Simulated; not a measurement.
# MgO (Periclase): a band-gap study from PBE to G0W0 at the band limit, part 3 of 3

Wanted: the gap of MgO (Periclase) by functionals, hybrids and G0W0, carried to the basis limit, with what remains uncertain.

Density functionals, hybrids, G0W0, plane waves, PAW. Known limits of the many-body steps: not at the basis limit; coarse k mesh.

So far. Step 12 (G0W0@PBE, 4×4×4 mesh, 55 empty bands, screening to 120 …): Against the run with 6×6×6 mesh, 55 empty bands, screening to 120 eV, the gap moves by −0.016 eV. Step 13 (G0W0@HSE06, 6×6×6 mesh, 55 empty bands, screening to …): Against the run with 6×6×6 mesh, 55 empty bands, screening to 120 eV on PBE, the gap moves by +0.85 eV, while the start moved by +1.74 eV.

The database entry behind the starting cell differs from later determinations by our own check (about 0.1 % long), so it need not match the best structure at ambient conditions.

In doubt: masses and optical values from hybrid runs of this build are listed as unsure (step 13), which bears on the screening that GW takes from such a start.

### 14. G0W0@PBE, 6×6×6 mesh, 55 empty bands, screening to 120 eV, plasmon pole

A plasmon pole stands in for the full frequency dependence of the screening; this run shows what that costs in accuracy.

This step: G0W0 on PBE, plane waves, PAW.

File input.yaml:

```yaml
crystal:
  lattice:
    - [0.0, 2.1085, 2.1085]
    - [2.1085, 0.0, 2.1085]
    - [2.1085, 2.1085, 0.0]
  atoms:
    - { symbol: Mg, position: [0.0, 0.0, 0.0] }
    - { symbol: O, position: [0.5, 0.5, 0.5] }
kpoints:
  mp_grid: { grid: [6, 6, 6] }
hamiltonian:
  xc: pbe
scf:
  occupations: { method: fixed }
gw:
  n_empty_bands: 55
  ecut_chi: 120
  qp_bands: [v2, c2]
  qp_kpoints: band_edges
  screening: { model: godby_needs }
```

The run is started by

```console
> dft run input.yaml --threads 3 --pin off --max-ram 92160MiB --backend cuda --events-out ev --progress --plain --runs-dir out --devices 1 --max-vram 13GiB  # rebuilt from the run's record
```

Numbers of over 12 decimals in the logs are rounded to 6 here.

The log of the run:

```text
GPUs: using 1 of 1 available (devices: 1).
[...]
GPU FFT provider: cuFFT
GPU libraries: cuBLAS 13.8.2, cuFFT 12.4.0, cuSOLVER 12.3.4
Crystal: 2 atoms, lattice volume = 18.748 Å³
Basis set: ecut = 420 eV, 339 PW (Γ)
Bands: 12, of which v1, the nominal top of the filled ones, is band 8 counted from 1 (7 counted from 0)
Symmetry: 48 space group operations
[...]
k-points: 16 of 216
[...]
1    10     21.5566    -4.5360    -4.6916   -10.3646  0.8538    22.6964    22.6936  root
[...]
12     7      6.7586   -25.4740     4.4962   -19.4822  0.8071     5.2523     5.2628  root
    12     8      6.7586   -25.4740     4.4962   -19.4822  0.8071     5.2523     5.2628  root
    12     9     17.2342    -3.8722    -4.1676    -8.8663  0.8700    18.0634    18.0607  root
    12    10     18.0452    -7.2596    -4.4261   -12.9721  0.8644    19.3344    19.3316  root
[key lines of the parts left out:]
SCF converged after 6 iterations
Free energy (F): -2494.132437 eV
Fermi energy:    8.092087 eV
```

Wall time 7.5 s (1 × NVIDIA H100 80GB HBM3 (shared by 6 runs) with 3 threads of AMD EPYC 7R13 (Zen 3), shared host); peak memory 0.93 GiB.

Numbers from this step:

| Quantity | Value |
| --- | --- |
| bands summed | 63 |
| plasmon-pole fit frequency | 34.30 eV |
| RPA ε∞ on this mesh (eigenvalues) | 3.068, 3.068, 3.068 |
| plane waves in the screening matrix | 59 |
| G0W0 gap on the mesh | 7.019 eV |
| k of the valence top | 0, 0, 0 |
| k of the conduction bottom | 0, 0, 0 |
| starting gap on the mesh | 4.709 eV |
| least direct G0W0 gap on the computed points | 7.019 eV |

Against the run with 6×6×6 mesh, 55 empty bands, screening to 120 eV, the gap moves by +0.003 eV.

### 15. G0W0@PBE, 6×6×6 mesh, 55 empty bands, screening to 120 eV, hard PAW files

Other atomic data (hard PAW) test the pseudisation: the cutoff goes from 420 to 930 eV, with the same valence electrons.

Edit input.yaml of step 14 so:

```diff
@@ -12,2 +12,3 @@
   xc: pbe
+  pseudopotentials: { kind: paw, source: dft }
 scf:
@@ -19,2 +20,2 @@
   qp_kpoints: band_edges
-  screening: { model: godby_needs }
+  screening: { model: contour_deformation }
```

The log of the run:

```text
GPUs: using 1 of 1 available (devices: 1).
[...]
GPU FFT provider: cuFFT
GPU libraries: cuBLAS 13.8.2, cuFFT 12.4.0, cuSOLVER 12.3.4
Crystal: 2 atoms, lattice volume = 18.748 Å³
Basis set: ecut = 930 eV, 1243 PW (Γ)
Bands: 12, of which v1, the nominal top of the filled ones, is band 8 counted from 1 (7 counted from 0)
Symmetry: 48 space group operations
[...]
k-points: 16 of 216
[...]
1    10     21.4913    -4.5354    -4.7686   -10.3884  0.8309    22.5879    22.5757  root
[...]
12     7      6.6949   -25.4766     4.5197   -19.4871  0.7861     5.2017     5.2251  root
    12     8      6.6949   -25.4766     4.5197   -19.4871  0.7861     5.2017     5.2251  root
    12     9     17.1616    -3.8604    -4.1797    -8.8749  0.8567    18.0011    17.9964  root
    12    10     17.9824    -7.1505    -4.4220   -12.8345  0.8531    19.2559    19.2444  root
[key lines of the parts left out:]
SCF converged after 6 iterations
Free energy (F): -2494.166872 eV
Fermi energy:    8.029494 eV
```

The job ended after 8.7 s (1 × NVIDIA H100 80GB HBM3 (shared by 6 runs) with 3 threads; peak memory 0.99 GiB).

This step gave:

* bands summed: 63
* RPA ε∞ on this mesh (eigenvalues): 3.069, 3.069, 3.069
* plane waves in the screening matrix: 59
* G0W0 gap on the mesh: 7.023 eV
* k of the valence top: 0, 0, 0
* k of the conduction bottom: 0, 0, 0
* starting gap on the mesh: 4.705 eV
* least direct G0W0 gap on the computed points: 7.023 eV

Against the run with 6×6×6 mesh, 55 empty bands, screening to 120 eV, the gap moves by +0.006 eV.

### 16. G0W0@LDA, 6×6×6 mesh, 55 empty bands, screening to 120 eV

This step: G0W0 on LDA, plane waves, PAW.

Edit input.yaml of step 15 so:

```diff
@@ -11,4 +11,3 @@
 hamiltonian:
-  xc: pbe
-  pseudopotentials: { kind: paw, source: dft }
+  xc: lda
 scf:
```

The log of the run:

```text
GPUs: using 1 of 1 available (devices: 1).
[...]
GPU FFT provider: cuFFT
GPU libraries: cuBLAS 13.8.2, cuFFT 12.4.0, cuSOLVER 12.3.4
Crystal: 2 atoms, lattice volume = 18.748 Å³
Basis set: ecut = 420 eV, 339 PW (Γ)
Bands: 12, of which v1, the nominal top of the filled ones, is band 8 counted from 1 (7 counted from 0)
Symmetry: 48 space group operations
[...]
k-points: 16 of 216
[...]
1    10     20.9451    -4.6233    -4.9127   -11.0710  0.8289    22.5051    22.4800  root
[...]
12     7      6.3611   -25.3967     4.4863   -19.6411  0.7840     5.0745     5.0919  root
    12     8      6.3611   -25.3967     4.4863   -19.6411  0.7840     5.0745     5.0919  root
    12     9     16.6360    -3.9208    -4.2968    -9.5338  0.8551    17.9647    17.9522  root
    12    10     17.3865    -7.4123    -4.5619   -13.7051  0.8508    19.1404    19.1174  root
[key lines of the parts left out:]
SCF converged after 6 iterations
Free energy (F): -2460.049065 eV
Fermi energy:    7.718100 eV
```

Run time: 9.5 s. Hardware: 1 × NVIDIA H100 80GB HBM3 (shared by 6 runs) with 3 threads; peak memory 0.96 GiB.

This step gave:

- bands summed: 63
- RPA ε∞ on this mesh (eigenvalues): 3.144, 3.144, 3.144
- plane waves in the screening matrix: 59
- G0W0 gap on the mesh: 7.039 eV
- k of the valence top: 0, 0, 0
- k of the conduction bottom: 0, 0, 0
- starting gap on the mesh: 4.622 eV
- least direct G0W0 gap on the computed points: 7.039 eV

Against the run with 6×6×6 mesh, 55 empty bands, screening to 120 eV on HSE06, the gap moves by −0.83 eV, while the start moved by −1.82 eV.

### 17. The ladder

Times are wall times on 1 × NVIDIA H100 80GB HBM3 (shared by 6 runs) with 3 threads of AMD EPYC 7R13 (Zen 3), shared host, good to a factor of about two. G0W0 rows are gaps on the mesh, lowered by the amount that the mesh misses the start's edges, a rough step that assumes the same correction there.

```tsv
level	gap (eV)	least direct gap (eV)	time
PBE	4.71	4.71	4.2 s
LDA	4.62	4.62	2.2 s
r2SCAN	5.59	5.59	2.2 s
HSE06	6.45	6.45	8.1 s
PBE0	7.19	7.19	7.7 s
DDH-PBE0	7.82	7.82	16 s
G0W0@PBE (19 empty bands)	6.80	-	9.2 s
G0W0@PBE (55 empty bands)	7.02	-	8.6 s
G0W0@PBE (120 empty bands)	7.22	-	9.9 s
G0W0@PBE (55 empty bands, 4×4×4)	7.00	-	3.3 s
G0W0@HSE06 (55 empty bands)	7.87	-	14 s
G0W0@PBE (55 empty bands, plasmon pole)	7.02	-	7.5 s
G0W0@PBE (55 empty bands, hard PAW)	7.02	-	8.7 s
G0W0@LDA (55 empty bands)	7.04	-	9.5 s
```

### 18. Adding up the best estimate

```tsv
term	eV	running total (eV)
G0W0 on the mesh, top rung	7.215	7.215
to the limit, by a line in one over the bands through the two top rungs	+0.193	7.408
```

Changes that are not added in, each against a run with equal bands and cutoff:

```tsv
change	eV
the coarser 4×4×4 mesh (change of the correction alone)	−0.01
start HSE06	+0.85
plasmon pole in place of full frequency	+0.003
hard PAW files	+0.01
start LDA	+0.02
```

### 19. Results

```
PBE gap                     : 4.71 eV, direct
HSE06                       : 6.45 eV
PBE0                        : 7.19 eV
DDH-PBE0                    : 7.82 eV
G0W0, top rung on the mesh  : 7.22 eV
best estimate, G0W0@PBE     : 7.41 eV
GW settings of the top rung : 6×6×6 mesh, 120 empty bands, screening to 200 eV
known limits                : one-shot GW, static lattice
```

What this shows: The best estimate for G0W0@PBE is 7.41 eV, direct on the mesh, against 4.71 eV at the start. The pair of rungs below gives a limit −0.23 eV away. Of the changes left open the largest, +0.85 eV, comes from starting at HSE06. Among the functionals PBE0 comes nearest: −0.22 eV from the estimate. That ranking leans on the start chosen for G0W0. The RPA ε∞ on the GW mesh averages 3.1 against 3.2 from perturbation theory, which takes a denser mesh of its own and holds the xc response as well. All runs took 2.1 min, 57 % of it in G0W0.

[Paths, hosts, dates, memory and timing lines, banners, echoed tables and standing remarks are left out of the program output.]

[Logs are printed without paths, hosts, clocks, repeated set-up lines and the standing remarks that a program may print on its own settings, such as how far it seeks lower states.]

[Runs of the session that timed out or met a known fault of the program may be left out.]

[Cells called generated may have been cut or substituted from an entry of the Crystallography Open Database or the Materials Project.]

[Hosts, paths, dates, database ids (printed as entryN), source tags and the programs' standing remarks are cut or masked in the printed files.]
